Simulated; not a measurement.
# CrI2: parallel and opposed starts, part 2 of 2

Does CrI2 prefer parallel or opposed moments?

Plane-wave spin-polarised DFT; first run at PBEsol with U = 3.5 eV on Cr d; each input names its own settings.

So far, largest site moment (μB): step 2 (run 1 (ferro +)) 3.77.

In doubt: couplings from runs with rigid moments are approximate, which bears on exchange couplings and what follows from them.

**3. Start 2: antiferro q=(1/2,1/2,0) +−**

Level of this step: PBEsol with U = 3.5 eV on Cr d; plane-wave spin-polarised DFT, collinear, default PAW files, self-consistent single point.

Wavevectors q are in fractions of the reciprocal vectors of the first cell as typed.

Now an order with opposed moments, at the same cutoff and smearing.

To compare like with like, the orbital state of the lowest run so far is carried over.

This order needs a doubled cell of 6 atoms.

input.yaml reads:

```yaml
crystal:
  lattice:
    - [7.870904, -3.946966, 0.0]
    - [7.870904, 0.0, 0.0]
    - [-3.472495, 0.0, 7.313896]
  atoms:
    - { symbol: Cr, position: [0.0, 0.0, 0.0], spin: 3.0 }
    - { symbol: Cr, position: [0.5, 0.0, 0.0], spin: -3.0 }
    - { symbol: I, position: [0.0, 0.276363, 0.776738] }
    - { symbol: I, position: [0.5, 0.276363, 0.776738] }
    - { symbol: I, position: [0.0, 0.723637, 0.223262] }
    - { symbol: I, position: [0.5, 0.723637, 0.223262] }
magnetization:
  spin_polarized: true
kpoints:
  mp_grid: { grid: [5, 10, 4] }
hamiltonian:
  xc: pbesol
  hubbard:
    occupation_matrices:
      a0_more:
        matrix:
          - [0.9946, 0.0012, 0.0, -0.0001, 0.0]
          - [0.0012, 0.9905, 0.0, -0.0035, 0.0]
          - [0.0, 0.0, 0.5962, 0.0, 0.2377]
          - [-0.0001, -0.0035, 0.0, 0.9917, 0.0]
          - [0.0, 0.0, 0.2377, 0.0, 0.8541]
      a0_less:
        matrix:
          - [0.0295, -0.0056, 0.0, 0.0022, 0.0]
          - [-0.0056, 0.0432, 0.0, 0.0122, 0.0]
          - [0.0, 0.0, 0.1322, 0.0, -0.0638]
          - [0.0022, 0.0122, 0.0, 0.0433, 0.0]
          - [0.0, 0.0, -0.0638, 0.0, 0.0654]
    sites:
      - { site: 0, l: d, u_eff: 3.5, starting_ns: [{ spin: up, occupation_matrix: a0_more }, { spin: down, occupation_matrix: a0_less }] }
      - { site: 1, l: d, u_eff: 3.5, starting_ns: [{ spin: up, occupation_matrix: a0_less }, { spin: down, occupation_matrix: a0_more }] }
scf:
  occupations: { method: fermi_dirac, width: 0.02 }
  lower_state_search: "off"
checkpoint:
  write: ground.run
  compress: false
  write_wavefunctions: false
  write_every: 100000
```

Started as:

```
$ dft run input.yaml --threads 2 --pin off --max-ram 5120MiB --backend cpu --events-out ev --progress --plain --runs-dir out
```

Numbers of over 12 decimals in the logs are rounded to 6 here.

The program printed:

```text
[...]
Crystal: 6 atoms, lattice volume = 227.215 Å³
Basis set: ecut = 420 eV, 4443 PW (Γ)
Bands: 62, of which v1, the nominal top of the filled ones, is band 48 counted from 1 (47 counted from 0)
Symmetry: 4 space group operations
[...]
k-points: 66 of 200
[...]
Starting moments: Σ|m| = 6 μB on 2 of 6 sites
Starting magnetic order: antiferromagnet; a translation exchanges its spin sublattices: spin-degenerate at every k-point
[...]
SCF iter   1: F=—  HF=-36426.359455 eV  |F-HF|=—  |Δ(HF+E_count)|=         —  Δρ=3.07e-2 (↑3.07e-2 ↓3.07e-2)  dr2=5.61e0  dr2_m=1.42e0  M=0.000 μB ∫|m|=8.786 μB  β_m=1.00  ethr=3.10e-3  ⟨swp⟩=6.4  Hψ=16194  notcnv=0  defer=165
[...]
SCF iter   5: F=—  HF=-36426.382550 eV  |F-HF|=—  |Δ(HF+E_count)|=   7.17e-2  Δρ=5.04e-4 (↑5.04e-4 ↓5.04e-4)  dr2=2.13e-3  dr2_m=2.85e-5  M=0.000 μB ∫|m|=9.064 μB  β_m=0.30  ethr=2.11e-5  ⟨swp⟩=2.7  Hψ=7432  notcnv=0  defer=395
[...]
spin-set hold released at iteration 5 (site moments contracting): the magnetisation degrees of freedom join the quasi-Newton model from the next iteration; the mixer history was flushed
SCF iter   6: F=—  HF=-36426.425041 eV  |F-HF|=—  |Δ(HF+E_count)|=   4.25e-2  Δρ=4.16e-4 (↑4.16e-4 ↓4.16e-4)  dr2=1.43e-3  dr2_m=7.27e-5  M=0.000 μB ∫|m|=9.067 μB  β_m=0.65  ethr=2.22e-6  ⟨swp⟩=2.1  Hψ=7409  notcnv=0  defer=390
[...]
SCF iter  14: F=-36426.467899 eV  HF=-36426.467899 eV  |F-HF|=1.91e-8  |Δ(HF+E_count)|=   8.23e-9  Δρ=1.44e-6 (↑1.44e-6 ↓1.44e-6)  dr2=2.04e-8  dr2_m=1.26e-9  M=0.000 μB ∫|m|=9.061 μB  ethr=2.16e-12  ⟨swp⟩=1.0  Hψ=11998  notcnv=0
SCF 1 converged in 14 iterations: F = -36426.467899 eV  dr2 = 2.04e-8
[...]
SCF converged after 14 iterations
[...]
Magnetization: 0.0000 μB (48.0000 up, 48.0000 down)
Absolute magnetization: 9.0641 μB (∫|ρ↑−ρ↓|, with the PAW one-centre terms)
[...]
Per-site moments (μB) at R_I (Å): [(3.764603, 1.132023), (-3.764603, 1.132023), (0.097293, 1.132023), (-0.097293, 1.132023), (0.097293, 1.132023), (-0.097293, 1.132023)]
Free energy (F): -36426.467899 eV
[...]
Internal energy: -36426.467899 eV  (E = F + TS)
E sigma→0 (E₀):  -36426.467899 eV
Fermi energy:    5.350538 eV
[...]
--- Specified on-site occupations, and those of the state reported ---
  electrons in the specified blocks: 9.4814 specified, 9.4848 found
  site 1 (l=d) ↑: largest change of an orbital's occupation 0.0030; electrons 0.3136 specified, 0.3175 found; spectral distance 0.0023
  site 0 (l=d) ↓: largest change of an orbital's occupation 0.0030; electrons 0.3136 specified, 0.3175 found; spectral distance 0.0023
[...]
Occupation matrices written to <dir>
```

Elapsed: 44 s, on 2 threads of Arm Neoverse V2, shared host; peak memory 1.6 GiB; 77 s of CPU time.

Site moment by atom:

```tsv
atom	site moment (μB)
Cr1	3.76
Cr2	-3.76
I3	0.10
I4	-0.10
I5	0.10
I6	-0.10
```

The run ends antiferromagnetic, with moments up to 3.76 μB, 0.596 meV an atom below the first run in free energy.

**4. Order 3, typed as antiferro q=(0,1/2,0) +−**

The density is converged from the given moments; the state reached depends on that start.

The shells start from the occupation matrices of the lowest run so far, in the hope that the orders share one orbital state.

The cell is doubled to 6 atoms to hold this order.

This run holds the same structure in another cell (a 8.805 → 4.403 Å, b 7.871 → 8.805 Å, α 115.4 → 112.5°, γ 26.6 → 53.3°).

input.yaml reads:

```yaml
crystal:
  lattice:
    - [3.935452, -1.973483, 0.0]
    - [7.870904, 3.946966, 0.0]
    - [-3.472495, 0.0, 7.313896]
  atoms:
    - { symbol: Cr, position: [0.0, 0.0, 0.0], spin: 3.0 }
    - { symbol: Cr, position: [0.0, 0.5, 0.0], spin: -3.0 }
    - { symbol: I, position: [0.276363, 0.1381815, 0.776738] }
    - { symbol: I, position: [0.276363, 0.6381815, 0.776738] }
    - { symbol: I, position: [0.723637, 0.3618185, 0.223262] }
    - { symbol: I, position: [0.723637, 0.8618185, 0.223262] }
magnetization:
  spin_polarized: true
kpoints:
  mp_grid: { grid: [10, 5, 4] }
hamiltonian:
  xc: pbesol
  hubbard:
    occupation_matrices:
      a0_more:
        matrix:
          - [0.9947, 0.001, 0.0, -0.0004, 0.0]
          - [0.001, 0.9897, 0.0, -0.0038, 0.0]
          - [0.0, 0.0, 0.5966, 0.0, 0.2393]
          - [-0.0004, -0.0038, 0.0, 0.9917, 0.0]
          - [0.0, 0.0, 0.2393, 0.0, 0.8521]
      a0_less:
        matrix:
          - [0.0296, -0.0049, 0.0, 0.0026, 0.0]
          - [-0.0049, 0.0458, 0.0, 0.013, 0.0]
          - [0.0, 0.0, 0.1331, 0.0, -0.0636]
          - [0.0026, 0.013, 0.0, 0.0434, 0.0]
          - [0.0, 0.0, -0.0636, 0.0, 0.0657]
    sites:
      - { site: 0, l: d, u_eff: 3.5, starting_ns: [{ spin: up, occupation_matrix: a0_more }, { spin: down, occupation_matrix: a0_less }] }
      - { site: 1, l: d, u_eff: 3.5, starting_ns: [{ spin: up, occupation_matrix: a0_less }, { spin: down, occupation_matrix: a0_more }] }
scf:
  occupations: { method: fermi_dirac, width: 0.02 }
  lower_state_search: "off"
checkpoint:
  write: ground.run
  compress: false
  write_wavefunctions: false
  write_every: 100000
```

The program printed:

```text
[...]
Crystal: 6 atoms, lattice volume = 227.215 Å³
Basis set: ecut = 420 eV, 4435 PW (Γ)
Bands: 62, of which v1, the nominal top of the filled ones, is band 48 counted from 1 (47 counted from 0)
Symmetry: 2 space group operations
[...]
k-points: 102 of 200
[...]
Starting moments: Σ|m| = 6 μB on 2 of 6 sites
[...]
Free energy (F): -36426.448966 eV
[...]
Internal energy: -36426.448966 eV  (E = F + TS)
E sigma→0 (E₀):  -36426.448966 eV
Fermi energy:    5.427531 eV
[...]
--- Specified on-site occupations, and those of the state reported ---
  electrons in the specified blocks: 9.4848 specified, 9.4871 found
[...]
Occupation matrices written to <dir>
[key lines of the parts left out:]
SCF converged after 14 iterations
Magnetization: 0.0000 μB (48.0000 up, 48.0000 down)
```

Elapsed: 57 s, on 2 threads; peak memory 2.1 GiB; 1.7 min of CPU time.

Site moment by atom:

```tsv
atom	site moment (μB)
Cr1	3.75
Cr2	-3.75
I3	0.01
I4	-0.01
I5	-0.01
I6	0.01
```

The run ends antiferromagnetic, with moments up to 3.75 μB, 2.56 meV an atom above the first run in free energy.

**5. Run 4 (ferro +)**

The density is converged from the given moments; the state reached depends on that start.

An open shell under U can end in several orbital states, so this order is run again from the occupation matrices of the lowest run so far.

input.yaml reads:

```yaml
crystal:
  lattice:
    - [3.935452, -1.973483, 0.0]
    - [3.935452, 1.973483, 0.0]
    - [-3.472495, 0.0, 7.313896]
  atoms:
    - { symbol: Cr, position: [0.0, 0.0, 0.0], spin: 3.0 }
    - { symbol: I, position: [0.276363, 0.276363, 0.776738] }
    - { symbol: I, position: [0.723637, 0.723637, 0.223262] }
magnetization:
  spin_polarized: true
kpoints:
  mp_grid: { grid: [10, 10, 4] }
hamiltonian:
  xc: pbesol
  hubbard:
    occupation_matrices:
      a0_more:
        matrix:
          - [0.9947, 0.001, 0.0, -0.0004, 0.0]
          - [0.001, 0.9897, 0.0, -0.0038, 0.0]
          - [0.0, 0.0, 0.5966, 0.0, 0.2393]
          - [-0.0004, -0.0038, 0.0, 0.9917, 0.0]
          - [0.0, 0.0, 0.2393, 0.0, 0.8521]
      a0_less:
        matrix:
          - [0.0296, -0.0049, 0.0, 0.0026, 0.0]
          - [-0.0049, 0.0458, 0.0, 0.013, 0.0]
          - [0.0, 0.0, 0.1331, 0.0, -0.0636]
          - [0.0026, 0.013, 0.0, 0.0434, 0.0]
          - [0.0, 0.0, -0.0636, 0.0, 0.0657]
    sites:
      - { site: 0, l: d, u_eff: 3.5, starting_ns: [{ spin: up, occupation_matrix: a0_more }, { spin: down, occupation_matrix: a0_less }] }
scf:
  occupations: { method: fermi_dirac, width: 0.02 }
  lower_state_search: "off"
checkpoint:
  write: ground.run
  compress: false
  write_wavefunctions: false
  write_every: 100000
```

The program printed:

```text
[...]
Crystal: 3 atoms, lattice volume = 113.607 Å³
Basis set: ecut = 420 eV, 2221 PW (Γ)
Bands: 31, of which v1, the nominal top of the filled ones, is band 24 counted from 1 (23 counted from 0)
Symmetry: 4 space group operations
[...]
k-points: 117 of 400
[...]
Starting moments: Σ|m| = 3 μB on 1 of 3 sites
[...]
Per-site moments (μB) at R_I (Å): [(3.772138, 1.132023), (-0.085500, 1.132023), (-0.085500, 1.132023)]
Free energy (F): -18213.232162 eV
[...]
Internal energy: -18213.232162 eV  (E = F + TS)
E sigma→0 (E₀):  -18213.232162 eV
Fermi energy:    5.544165 eV
[...]
--- Specified on-site occupations, and those of the state reported ---
  electrons in the specified blocks: 4.7424 specified, 4.7405 found
[...]
Occupation matrices written to <dir>
[key lines of the parts left out:]
SCF converged after 14 iterations
Magnetization: 4.0000 μB (26.0000 up, 22.0000 down)
```

Run time: 31 s. Hardware: 2 threads; peak memory 0.9 GiB; 60 s of CPU time.

The run ends ferromagnetic, with moments up to 3.77 μB.

It ends on the same state as the earlier run of this order.

**6. Energies of the orders**

Lowest of the starts tried; no proof of the ground state. Ranking, by row:

```tsv
typed order	final state	order kept	energy over the lowest (meV an atom)	energy (meV a magnetic atom)	largest moment (μB)	net moment (μB a cell)	atoms
antiferro q=(1/2,1/2,0) +-	antiferromagnetic	yes	0	0	3.765	0	6
ferro +	ferromagnetic	yes	0.596	1.788	3.772	4	3
antiferro q=(0,1/2,0) +-	antiferromagnetic	yes	3.156	9.467	3.754	0	6
```

**7. Do the couplings give these energies?**

Couplings from a run on the lowest state (rigid moments), the nearest shells, then any above a tenth of the largest J:

```tsv
pair	distance (Å)	mean J (meV)	range within the shell (meV)
Cr–Cr	3.95	1.40	0
Cr–Cr	4.40	-0.220	0
Cr–Cr	7.11	0.028	0
Cr–Cr	7.59	0.0161	0
Cr–Cr	7.87	-0.0123	0
Cr–Cr	7.89	-1.03	0
Cr–Cr	8.10	-0.0098	0
Cr–Cr	8.53	-0.0973	0
```

With E = −Σ J e·e over ordered pairs, summed pair by pair out to 11.84 Å, the orders cost (meV a magnetic atom):

```tsv
typed order	self-consistent	from the couplings
antiferro q=(1/2,1/2,0) +-	0.0	0.0
ferro +	1.8	1.3
antiferro q=(0,1/2,0) +-	9.5	6.0
```

**8. Results**

```yaml
lowest_state_found: antiferromagnetic (typed antiferro q=(1/2,1/2,0) +−)
largest_site_moment_in_that_state: 3.76 μB
net_moment_a_cell_in_that_state: 0 μB
next_state: ferromagnetic, 1.79 meV a magnetic atom higher
```

**Reading.** Of the runs that finished, the antiferromagnetic state from the start «antiferro q=(1/2,1/2,0) +−» lies lowest, with moments up to 3.76 μB, 1.8 meV a magnetic atom below the next, a ferromagnetic state. The two lowest states lie so close that the mesh, the functional or spin–orbit coupling could swap them. The moments on Cr change by no more than 1 % between the orders, so they keep their size. A coupling run on the lowest state with moments reads a negative rotation (-3.9 meV a cell at q = (0.20, 0.00, -0.50) of its cell, a point of a coarse mesh), so another order, collinear or not, may lie lower; for orders in the ranking the self-consistent energies outweigh this reading. The couplings rank the orders as the self-consistent runs do; the largest miss is 3.51 meV, on an order at 9.47 meV.

To bear in mind: Only 3 distinct collinear end states were compared; further patterns, canted and longer-period orders are not in the ranking. The cell is a computed entry of a database, at its computed volume; whether it is the phase that this substance takes at low temperature was not checked, so the results belong to this structure alone. The program's own search for lower states was off in the run that this rests on.

[Logs and program files are shortened in this print: banners, set-up blocks, solver, clock and traceback lines can be left out without a mark of their own.]

[Logs are printed without paths, hosts, clocks, repeated set-up lines and the standing remarks that a program may print on its own settings, such as how far it seeks lower states.]

[Hosts, paths, dates, database ids (printed as entryN), source tags and the programs' standing remarks are cut or masked in the printed files.]

[Where a cell is said to come from a database of computed structures, the database is the Materials Project.]
